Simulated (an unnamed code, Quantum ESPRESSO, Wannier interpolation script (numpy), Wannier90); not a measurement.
# MnAs: cost and accuracy of the Hall conductivities, part 3 of 3

Aim: repeat the whole chain for MnAs with tighter settings, and see what each step buys.

unnamed code; PBE, plane waves, spinors with spin–orbit coupling; Wannier interpolation.

So far. Step 8 (SCF on spinors, the unnamed code): The run ends ferromagnetic, in the typed pattern. Step 8 (SCF on spinors, the unnamed code): Against the run before, the free energy moves by -47 meV an atom.

The database entry behind the starting cell differs from later determinations by our own check (0.1 to 0.3 % short, probably kX units), so it need not match the best structure at ambient conditions.

## (10) Interpolation on dense meshes

Level of this step: Wannier interpolation of PBE plane-wave DFT on spinors with spin-orbit coupling, norm-conserving fully relativistic potentials; rigid bands, intrinsic parts; majority spin along the axis (Wannier interpolation script (numpy)).

The script again builds its own model from the overlaps and sums it.

berry.in

```
seed = w
model = projections
fermi_energy = 13.49556
temperature = 300
threads = 4
electrons = 24
moments = 0.000 0.000 3.073  -0.000 -0.000 3.073  0.000 0.000 -0.050  0.000 -0.000 -0.050
meshes = 30 30 18  65 65 39  95 95 57
reduce_mesh = true
outer_window = 0.15 51.08
frozen_window = 0.15 17.50
subspace_iterations = 15
spread_steps = 150
start = atomic
l_leaves_out = 3 4  # p shells of the metals
broadening = 0.1
plane = -0.5 -0.0 -0.5  1 0 0  0 0 1
plane_points = 61
node_window = 0.2
node_mesh = 10
tight_binding_limit = true
bands_file = bands.tsv
path = 0 0 0  0.5 -0 0  0.33333333 0.33333333 0  0 0 0  0 0 0.5  0.5 -0 0.5
check_window = 1.5
```

Command:

```sh
python berry.py berry.in
```

What it wrote:

```text
Wannier interpolation of Berry-phase quantities

 bands 163, functions 52, k-points 75 (5 5 3), neighbours 8
 states in the outer window: 116 to 126; frozen: 35 to 37
 subspace: Omega_I = 41.3750 A^2 after 15 iterations; least singular value of the projections 1.49e-01; spread descent 150 steps; share on the trial orbitals 0.9855
 total spread 52.6514 A^2
   n      centre (A)                     spread (A^2)
   1   -0.6951    0.0371   -0.0039     1.1728
   2   -0.6588    0.2895    0.3182     1.1398
   3    0.5753   -0.4248    2.9901     1.1649
   4    0.4607   -0.5586    2.9855     1.1422
   5   -0.0251   -0.1390   -0.5664     1.1686
   6   -0.4151   -0.2291   -0.4636     1.0972
[...]
sums are averaged over 24 operations of the point group (12 with time reversal)
 Fermi level of the model for 24 electrons at 300 K: 13.5154 eV (+20 meV from the typed one)

 bands on the path within 1.5 eV of the Fermi level: miss against the run's own, r.m.s. 12.4 meV, largest 78 meV (1585 levels)
 model ready after 60 s

 anomalous Hall conductivity at the Fermi level (S/cm)
   mesh            T = 0: yz          zx          xy    |  T: yz          zx          xy       seconds   points summed
   30   30   18          0.0         0.0      -500.1  |         0.0         0.0      -589.3      24.9     16200
   65   65   39          0.0         0.0      -200.3  |         0.0         0.0      -532.4      17.2     11025
   95   95   57          0.0         0.0     -1297.3  |         0.0         0.0      -619.1      46.0     30000
 mesh 30 30 18: spin Hall z:xy x:yz y:zx     -26.2      64.3    -235.2; orbital     460.5    1143.0    1423.8; Nernst   0.000   0.000   3.119
 mesh 65 65 39: spin Hall z:xy x:yz y:zx     -28.8      72.7    -268.5; orbital     466.3    1137.5    1417.1; Nernst   0.000   0.000   2.231
 mesh 95 95 57: spin Hall z:xy x:yz y:zx     -22.9      64.4    -238.6; orbital     469.6    1141.7    1433.9; Nernst   0.000   0.000   1.462
 without the off-diagonal position elements, mesh 65 65 39, at T:         0.0         0.0      -527.9
 largest part removed by the averaging on the shifted mesh 30 30 18 (noise of model and mesh): ahc 28, shc 61, ohc 186

 at the Fermi level, T = 300 K: states below 24.000, density of states 2.444 /eV a cell
 anomalous Nernst conductivity yz zx xy (A/(m K)):     0.000     0.000     1.462
 plasma energies xx yy zz (eV):    4.759    4.759    5.411
 spin moment of the model (muB):    0.000    0.000    6.489
 orbital moment about the atoms (muB):   0.0000   0.0000   0.0368
 spin Hall conductivity ((hbar/e) S/cm); rows current, columns field
   x         0.0        0.0        0.0
             0.0        0.0       64.4
             0.0      238.6        0.0
   y         0.0        0.0      -64.4
             0.0        0.0        0.0
          -238.6        0.0        0.0
   z         0.0      -22.9        0.0
            22.9        0.0        0.0
             0.0        0.0        0.0
 orbital (atom-centred) Hall conductivity ((hbar/e) S/cm); rows current, columns field
   x         0.0        0.0        0.0
             0.0        0.0     1141.7
             0.0    -1433.9        0.0
   y         0.0        0.0    -1141.7
             0.0        0.0        0.0
          1433.9        0.0        0.0
   z         0.0      469.6        0.0
          -469.6        0.0        0.0
             0.0        0.0        0.0
[...]
curvature map on 61 x 61 points: largest |Omega| x y z (A^2)     1739.5      962.1     1525.9

 touching points of neighbouring bands within 0.2 eV: 40 found (20 s; the search isn't exhaustive)
    k (fractional)              lower band  E-EF (eV)  Chern number
   0.3799   0.2454  -0.0853       24      -0.050 line or unresolved
   0.4788   0.4974  -0.4639       24       0.130 line or unresolved
   0.0023  -0.0017   0.0371       22      -0.006 line or unresolved
   0.2419   0.3893  -0.0961       24      -0.052 line or unresolved
  -0.3634   0.2861  -0.4977       25       0.033 line or unresolved
   0.0016   0.0027  -0.0427       22      -0.024 line or unresolved
   0.3819   0.3821  -0.1128       24      -0.053 line or unresolved
   0.1099   0.0273   0.0382       24       0.173 line or unresolved
  -0.1306   0.2607   0.3587       25       0.128       +1
   0.0747   0.4237   0.4805       24      -0.007 line or unresolved
   0.0865  -0.4757   0.4672       24      -0.040 line or unresolved
  -0.0149   0.1324   0.0149       24       0.181 line or unresolved
   0.3623  -0.4171  -0.4817       24       0.054 line or unresolved
  -0.0001   0.0001   0.0009       20      -0.054 line or unresolved
   0.2661  -0.3361   0.4978       23       0.014 line or unresolved
   0.3678   0.2471   0.0796       24      -0.043 line or unresolved
   0.0693   0.1634  -0.4971       23       0.175 line or unresolved
   0.2609  -0.1310   0.3569       25       0.126       +1
  -0.2951   0.2370  -0.4990       24       0.065 line or unresolved
  -0.3368   0.2684  -0.4980       23       0.022 line or unresolved
  -0.3749  -0.3681  -0.0163       25       0.011 line or unresolved
  -0.4779   0.0838   0.4695       24      -0.028 line or unresolved
   0.4743  -0.3934  -0.4756       24      -0.024 line or unresolved
  -0.3730  -0.2475  -0.0785       24      -0.042 line or unresolved
  -0.3877   0.4696  -0.4743       24      -0.021 line or unresolved
  -0.2456  -0.3740  -0.0835       24      -0.046 line or unresolved
  -0.4964   0.4150  -0.4718       24      -0.023 line or unresolved
   0.3781   0.3760   0.0837       24      -0.047 line or unresolved
  -0.2457  -0.3691   0.0843       24      -0.050 line or unresolved
  -0.0577  -0.3404  -0.4807       24       0.039 line or unresolved
  -0.0833   0.1421   0.0536       24       0.154 line or unresolved
   0.2260  -0.1128   0.2527       24       0.102 line or unresolved
  -0.4635  -0.4628  -0.4810       24      -0.003 line or unresolved
  -0.0839   0.4516  -0.4744       24      -0.033 line or unresolved
  -0.4429  -0.4823   0.4805       24      -0.010 line or unresolved
  -0.3755  -0.3812  -0.0921       24      -0.049 line or unresolved
  -0.0252   0.0004   0.2585       23       0.114 line or unresolved
  -0.0498  -0.0912   0.0529       24       0.160 line or unresolved
   0.4881  -0.0868  -0.4642       24      -0.036 line or unresolved
   0.4866  -0.4086   0.4774       24      -0.014       -1

 done after 190 s
```

Wall time 3.2 min (4 threads of Arm Neoverse V2, shared host); peak memory 1.2 GiB; 8.5 min of CPU time.

The model follows the run's bands within 1.5 eV of the Fermi energy to 12 meV r.m.s. and 78 meV at worst, inside the 50 and 400 meV that were set as limits.

On the meshes from coarse to fine the Hall conductivity along the spin axis at 300 K reads -589, -532 and -619 S/cm. The last step changes it by about 14 %, so the sum is not converged.

On the meshes from coarse to fine the spin Hall component z:xy at 300 K reads -26, -29 and -23 (hbar/e) S/cm. The value is small, and the last step changes it by about 6.

## (11) Side by side

```
                              run  Hall conductivity along the spin axis (S/cm)  spin Hall conductivity ((hbar/e) S/cm)  miss along the path near the Fermi energy, r.m.s. (eV)
 910 eV, SCF 5×5×3, Wannier 4×4×3                                          -544                                      24                                                  0.0189
1040 eV, SCF 7×7×4, Wannier 4×4×3                                          -622                                       6                                                  0.0130
1310 eV, SCF 8×8×5, Wannier 5×5×3                                          -619                                     -23                                                  0.0124
```

The runs together. Table of anomalous Hall conductivity by shift of the Fermi energy, zero at the neutral filling:

| shift of the Fermi energy (eV) | 910 eV, SCF 5×5×3, Wannier 4×4×3 (S/cm) | 1040 eV, SCF 7×7×4, Wannier 4×4×3 (S/cm) | 1310 eV, SCF 8×8×5, Wannier 5×5×3 (S/cm) |
| --- | --- | --- | --- |
| -1.50 | -166 | -143 | -156 |
| -1.35 | -208 | -194 | -164 |
| -1.20 | -293 | -284 | -232 |
| -1.05 | -564 | -442 | -380 |
| -0.95 | -696 | -686 | -656 |
| -0.80 | -582 | -595 | -608 |
| -0.65 | -251 | -413 | -370 |
| -0.50 | -196 | -280 | -257 |
| -0.35 | -158 | -127 | -117 |
| -0.20 | -295 | -319 | -279 |
| -0.05 | -469 | -456 | -484 |
| 0.00 | -544 | -622 | -619 |
| 0.05 | -697 | -706 | -640 |
| 0.20 | -624 | -620 | -505 |
| 0.35 | -352 | -437 | -397 |
| 0.50 | -467 | -563 | -473 |
| 0.65 | 113 | -82.3 | -24.3 |
| 0.80 | -518 | -357 | -468 |
| 0.95 | -1161 | -1319 | -1210 |
| 1.05 | -1408 | -1364 | -1092 |
| 1.20 | -12.9 | 85.1 | 236 |
| 1.35 | -173 | -117 | -112 |
| 1.50 | -116 | -137 | -209 |

## (12) Results

| Property | Result |
| --- | --- |
| Hall conductivity along the spin axis, 910 eV, SCF 5×5×3, Wannier 4×4×3 | -544 S/cm, in doubt |
| Hall conductivity along the spin axis, 1040 eV, SCF 7×7×4, Wannier 4×4×3 | -622 S/cm, in doubt |
| Hall conductivity along the spin axis, 1310 eV, SCF 8×8×5, Wannier 5×5×3 | -619 S/cm, in doubt |

From the first to the last of the runs compared the Hall conductivity along the spin axis goes from -544 to -619 S/cm; the last two runs differ by about 3, less than the last mesh step of their own sums (474), so at the Fermi energy no effect of these settings is shown. In doubt for 910 eV, SCF 5×5×3, Wannier 4×4×3: the Hall value (not converged in the mesh) and the spin Hall value (not converged in the mesh; on the coarsest mesh the averaging over the point group removed a part that isn't small against it). In doubt for 1040 eV, SCF 7×7×4, Wannier 4×4×3: the Hall value (not converged in the mesh) and the spin Hall value (not converged in the mesh; on the coarsest mesh the averaging over the point group removed a part that isn't small against it). In doubt for 1310 eV, SCF 8×8×5, Wannier 5×5×3: the Hall value (not converged in the mesh) and the spin Hall value (on the coarsest mesh the averaging over the point group removed a part that isn't small against it). The key l_leaves_out is set in some of the runs alone, so the orbital Hall values in their logs rest on different operators. The spin Hall value goes 24? → 6? → -23? (? marks a value in doubt). The net moment goes 6.75 → 6.43 → 6.47 μB, and the miss along the path 19 → 13 → 12 meV. Only the intrinsic part is computed; wherever there are carriers, scattering adds side-jump and skew parts of either sign. The typed magnetic state was kept; it was not shown to be the lowest, and a real sample may order otherwise.

[Logs and program files are shortened in this print: banners, set-up blocks, solver, clock and traceback lines can be left out without a mark of their own.]

[Logs are printed without paths, hosts, clocks, repeated set-up lines and the standing remarks that a program may print on its own settings, such as how far it seeks lower states.]

[Hosts, paths, dates, database ids (printed as entryN), source tags and the programs' standing remarks are cut or masked in the printed files.]

[Where a cell is said to come from a database of computed structures, the database is the Materials Project.]

[Lattice constants of own cells that a recipe calls measured were typed without a cited source.]

[This study's Quantum ESPRESSO runs used version 7.5.]
